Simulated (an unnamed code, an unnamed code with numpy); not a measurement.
# ZnO (zincite): band edges, effective masses and transport, part 2 of 2

Wanted: the gap, valleys, effective masses and constant-relaxation-time transport of ZnO (zincite).

unnamed code; DFT PBE, scalar-relativistic, plane waves, PAW.

So far, gap on the ground-state mesh (eV): step 2 (a first look on a coarse mesh) 0.803; step 3 (the cell as tabulated) 0.804; step 4 (bands over the whole zone) 0.804; step 5 (effective masses) 0.804.

### 6. Transport from the interpolated bands

The bands are interpolated by star functions and summed on a fine mesh. With rigid bands and one relaxation time τ, the Seebeck coefficient is free of τ and the conductivities scale with it.

This step: DFT PBE, scalar-relativistic, plane waves, PAW (unnamed code with numpy post-processing).

Numbers from this step:

```yaml
hole_density_of_states_mass_at_300_k: 3.01 m_e, all valleys
electron_density_of_states_mass_at_300_k: 0.161 m_e, all valleys; rough where light
gap_used: 0.8036 eV
```

Rigid bands, constant relaxation time; rows that the mesh does not resolve are left out; y agrees with x. Transport, by row:

```csv
T (K),"doping (cm^-3, + holes)",mu - E_VBM (eV),S x (uV/K),S z (uV/K),sigma/tau x (1/(Ω m s)),sigma/tau z (1/(Ω m s)),kappa_e/tau x (W/(m K s)),kappa_e/tau z (W/(m K s)),S² sigma/tau x (W/(m K² s)),S² sigma/tau z (W/(m K² s)),"R_H, B along z (cm³/C)",Lorenz number (1e-8 V²/K²),conductivity mass (m_e),minority/majority carriers,mean S with tau ~ 1/DOS (uV/K)
300,-1.00e21,1.975,-12,-9.2,5.96e19,6.18e19,4.39e14,4.50e14,8.64e9,5.18e9,-0.00625,2.44,0.467,8.60e-35,-0.4
300,-3.00e20,1.469,-16.1,-17.2,2.46e19,2.72e19,1.81e14,1.92e14,6.36e9,8.03e9,-0.0209,2.42,0.332,9.30e-26,-5.4
300,-1.00e20,1.181,-27.7,-28.6,1.07e19,1.10e19,7.65e13,8.05e13,8.23e9,9.01e9,-0.0624,2.4,0.261,1.90e-20,-12.7
300,1.00e17,0.1855,831.8,845.2,1.60e15,9.89e14,8.88e9,6.19e9,1.11e9,7.06e8,104,1.91,2.02,6.70e-10,779.4
300,1.00e18,0.1259,633.4,646.9,1.60e16,9.89e15,8.89e10,6.19e10,6.41e9,4.14e9,10.4,1.91,2.02,6.70e-12,581.1
300,3.00e18,0.0974,538.9,552.3,4.80e16,2.97e16,2.67e11,1.86e11,1.39e10,9.05e9,3.45,1.91,2.02,7.40e-13,486.6
300,1.00e19,0.0658,435.6,449.1,1.60e17,9.89e16,8.91e11,6.21e11,3.03e10,2.00e10,1.03,1.91,2.02,6.50e-14,383.4
300,3.00e19,0.0361,342.2,355.8,4.78e17,2.97e17,2.69e12,1.88e12,5.59e10,3.76e10,0.34,1.93,2.02,6.90e-15,290.5
300,1.00e20,4.00e-4,242.9,256.9,1.58e18,9.94e17,9.11e12,6.39e12,9.29e10,6.56e10,0.0982,1.98,2.04,5.20e-16,192.5
300,3.00e20,-0.0402,160.7,175.1,4.57e18,3.00e18,2.82e13,2.02e13,1.18e11,9.18e10,0.0299,2.11,2.09,3.60e-17,112.5
300,1.00e21,-0.1065,95.1,108.9,1.38e19,1.00e19,9.54e13,7.28e13,1.25e11,1.19e11,0.00788,2.33,2.24,8.30e-19,53.7
600,-3.00e20,1.463,-33.3,-34.2,2.45e19,2.67e19,3.54e14,3.81e14,2.72e10,3.11e10,-0.0209,2.4,0.335,7.10e-13,-11.4
600,-1.00e20,1.172,-56.3,-59.8,1.05e19,1.09e19,1.46e14,1.52e14,3.33e10,3.90e10,-0.0631,2.32,0.265,5.90e-10,-20.1
600,-3.00e19,0.9795,-103.4,-108,3.86e18,3.80e18,4.93e13,4.94e13,4.12e10,4.43e10,-0.211,2.14,0.22,8.10e-8,-52.1
600,-3.00e18,0.7873,-261.8,-265.2,4.46e17,4.25e17,5.01e12,4.95e12,3.06e10,2.99e10,-2.12,1.89,0.193,3.40e-5,-202.3
600,-1.00e18,0.7239,-352.5,-355.6,1.51e17,1.43e17,1.67e12,1.65e12,1.87e10,1.81e10,-6.35,1.87,0.19,3.40e-4,-291.1
600,-1.00e17,0.6036,-540.5,-544.9,1.58e16,1.50e16,2.67e11,2.40e11,4.61e9,4.44e9,-61,2.77,-,0.034,-483.7
600,1.00e17,0.4286,464.2,374.4,2.02e15,1.57e15,7.64e11,6.86e11,4.36e8,2.21e8,-79.9,65.7,-,0.034,-731.1
600,1.00e18,0.3113,730.9,750.6,1.44e16,1.03e16,2.74e11,2.38e11,7.71e9,5.83e9,8.59,3.35,2.16,3.60e-4,229.2
600,3.00e18,0.2544,642.4,664.2,4.31e16,3.09e16,5.45e11,4.43e11,1.78e10,1.36e10,2.96,2.18,2.17,4.00e-5,519.2
600,1.00e19,0.1919,539.6,561.6,1.44e17,1.03e17,1.71e12,1.37e12,4.18e10,3.24e10,0.891,2.05,2.17,3.60e-6,473.7
600,3.00e19,0.1343,445.5,467.5,4.30e17,3.09e17,5.11e12,4.09e12,8.53e10,6.75e10,0.296,2.04,2.17,4.00e-7,385
600,1.00e20,0.0693,343.8,365.7,1.42e18,1.03e18,1.70e13,1.37e13,1.68e11,1.38e11,0.0879,2.05,2.18,3.40e-8,284.5
600,3.00e20,0.0049,254.8,276.2,4.21e18,3.11e18,5.11e13,4.13e13,2.73e11,2.37e11,0.0286,2.08,2.2,3.20e-9,197.5
600,1.00e21,-0.0816,168,187.4,1.34e19,1.06e19,1.69e14,1.39e14,3.80e11,3.72e11,0.00825,2.12,2.25,1.80e-10,118.7
900,-3.00e20,1.453,-50.1,-50.8,2.42e19,2.63e19,5.15e14,5.48e14,6.08e10,6.79e10,-0.021,2.34,0.339,2.00e-8,-15.6
900,-1.00e20,1.157,-83.5,-87.9,1.02e19,1.07e19,2.05e14,2.13e14,7.14e10,8.24e10,-0.0636,2.22,0.272,2.70e-6,-33.3
900,-3.00e19,0.9534,-145.2,-150.8,3.65e18,3.64e18,6.67e13,6.81e13,7.69e10,8.28e10,-0.213,2.05,0.232,1.30e-4,-84.1
900,-1.00e19,0.8275,-221.6,-227.2,1.32e18,1.29e18,2.31e13,2.33e13,6.47e10,6.65e10,-0.64,1.97,0.216,0.0019,-157.7
900,-3.00e18,0.7201,-313.1,-318.9,4.18e17,4.06e17,8.65e12,8.45e12,4.10e10,4.13e10,-2.08,2.3,0.209,0.025,-250.5
900,-1.00e18,0.6431,-372.8,-381.7,1.68e17,1.62e17,7.16e12,6.43e12,2.34e10,2.37e10,-5.14,4.63,-,0.17,-330.9
900,-1.00e17,0.5815,-361.6,-382.1,8.27e16,7.90e16,1.05e13,8.94e12,1.08e10,1.15e10,-9.78,13.6,-,0.82,-397.5
900,1.00e17,0.5661,-335.5,-361.9,7.04e16,6.69e16,1.19e13,1.01e13,7.93e9,8.77e9,-11,18.1,-,0.82,-414.6
900,1.00e18,0.5058,-66.4,-123,4.56e16,4.13e16,1.74e13,1.54e13,2.01e8,6.24e8,-11.5,42.1,-,0.18,-477
900,3.00e18,0.4334,416.1,382.1,5.32e16,4.42e16,1.52e13,1.45e13,9.21e9,6.45e9,-1.89,33.2,1.73,0.027,-521
900,1.00e19,0.3417,568.2,580.1,1.39e17,1.11e17,7.91e12,7.45e12,4.49e10,3.73e10,0.652,6.65,2.18,0.0026,-311.2
900,3.00e19,0.2561,504,522.9,4.06e17,3.23e17,9.00e12,7.63e12,1.03e11,8.83e10,0.278,2.51,2.23,2.80e-4,197.8
900,1.00e20,0.1607,404.9,424.3,1.35e18,1.08e18,2.43e13,1.97e13,2.21e11,1.93e11,0.0854,2.01,2.24,2.50e-5,319.3
900,3.00e20,0.0699,313.4,332.1,4.01e18,3.24e18,7.13e13,5.76e13,3.94e11,3.57e11,0.0283,1.98,2.25,2.60e-6,252.6
900,1.00e21,-0.0424,218.5,234.6,1.31e19,1.10e19,2.36e14,1.92e14,6.24e11,6.03e11,0.00839,1.99,2.28,1.80e-7,165.8
```

Mean of the diagonal. Seebeck coefficient against p-type doping:

```
p-type doping (cm^-3)  300 K (μV/K)  600 K (μV/K)  900 K (μV/K)
               1.0e17           836           434          -344
               1.0e18           638           738         -85.3
               3.0e18           543           650           405
               1.0e19           440           547           572
               3.0e19           347           453           510
               1.0e20           248           351           411
               3.0e20           166           262           320
               1.0e21          99.7           174           224
```

Density of states against energy, zero at the valence-band maximum; read off at these points:

energy (eV), density of states (states/eV/cell) and a bar:
```
    -1.40       3.51 ################
    -1.26       6.57 ##############################
    -1.20       5.38 #########################
    -1.00       4.91 ######################
    -0.80       3.74 #################
    -0.60       2.49 ###########
    -0.40       1.79 ########
    -0.20       1.12 #####
     0.00       0.05 
     0.20       0.00 
     0.40       0.00 
     0.60       0.00 
     0.80       0.00 
     1.00       0.01 
     1.20       0.02 
     1.40       0.04 
     1.60       0.06 
     1.80       0.08 
     2.00       0.11 #
     2.20       0.11 #
```

The hot, lightly doped rows show conduction by both carriers. Its onset is set by the gap, which a semilocal level does not get right.

Settings: bands on 18×18×8 points, 1208 star functions (5 a point), sums on 99×99×55; no shift of the gap.

The thermal density-of-states mass of electrons, 0.16 mₑ, agrees with 0.15 mₑ from the curvature and the valley count.

### 7. Summary of results

* gap: 0.804 eV, direct
* valence-band maximum: Γ
* conduction-band minimum: Γ
* electron masses (mₑ): 0.145, 0.145, 0.148
* hole masses along [100], from the top branch down (mₑ): 2.21, 0.161, 2.24
* hole masses along [001], from the top branch down (mₑ): 2.92, 2.92, 0.163
* Seebeck coefficient at 300 K, p-type 1e19 cm⁻³ (x, y, z): 436, 436, 449 µV/K

What this shows: ZnO (zincite) has a direct gap of 0.80 eV at this level, from Γ to Γ, with conductivity masses of 0.15 mₑ (from the curvature) for electrons and 2.0 mₑ (thermal average) for holes. The conduction valley is nearly isotropic. The valence top is 2-fold degenerate, so holes have several branches whose masses depend on direction. At 1e20 cm⁻³ and 300 K the power factor over τ is larger for holes, by a factor of 9.9; equal relaxation times are assumed, which favours heavy bands. At low doping and high temperature, carriers excited across this gap cut the Seebeck coefficient and raise the Lorenz number. In a two-band k·p picture mₑ/m* = 1 + E_P/E_g, which gives a Kane energy of 5 eV: the mass scales with the gap, so a level that opens the gap makes the electrons heavier. Between 1e17 and 1e18 cm⁻³ the Seebeck coefficient of holes falls by 198 µV/K, the (k/e) ln 10 = 198 µV/K a decade of a non-degenerate gas. The Lorenz number goes from 1.91 there (1.86 for one parabolic band at constant τ) to 2.33 at 1e21 cm⁻³, near the degenerate limit of 2.44, in 1e-8 V²/K². Semilocal functionals usually give gaps that are too small, and light masses that are too light along with them. The cell is held at the given size, where this functional leaves a pressure of 4.9 GPa; gaps, masses and elastic constants belong to that cell. Heavy hole masses rest on level differences of a few meV, which the changing plane-wave count disturbs at this cutoff; they can be off by a quarter.

Computed beside measured:

```
                  quantity  measured              PBE
band gap (direct gap) (eV)       3.4  0.80 (-2.60 eV)
```

Measured values from arxiv:0805.4641 (2008).

**Verdict.** The band gap is off by -2.60 eV: a clear miss. Local and semilocal functionals usually give gaps below the measured ones. Zero-point and thermal motion shift the measured gap.

Wall times in the study that this comes from, which may hold more runs than are used here (unnamed code, PBE, ZnO, 4 atoms, cutoff 420 eV), all on 4 threads of Intel Xeon 6975P-C (Granite Rapids), shared host:

| run | k-mesh | dense mesh | wall time |
| --- | --- | --- | --- |
| SCF | 6×6×4 | – | 0.38 s |
| relaxation of atoms | 9×9×6 | – | 3.1 s |
| SCF, dense-mesh levels and bands, from a saved state | 9×9×6 | 18×18×8 | 2.8 s |
| SCF and states at listed k-points, from a saved state | 9×9×6 | – | 1.8 s |

Each time is that of one step. Some steps read the files of earlier runs, which need not all be listed here.

[Launcher and loader lines and one remark on files are left out of these logs.]

[Logs are printed without paths, hosts, clocks, repeated set-up lines and the standing remarks that a program may print on its own settings, such as how far it seeks lower states.]

[Hosts, paths, dates, database ids (printed as entryN), source tags and the programs' standing remarks are cut or masked in the printed files.]
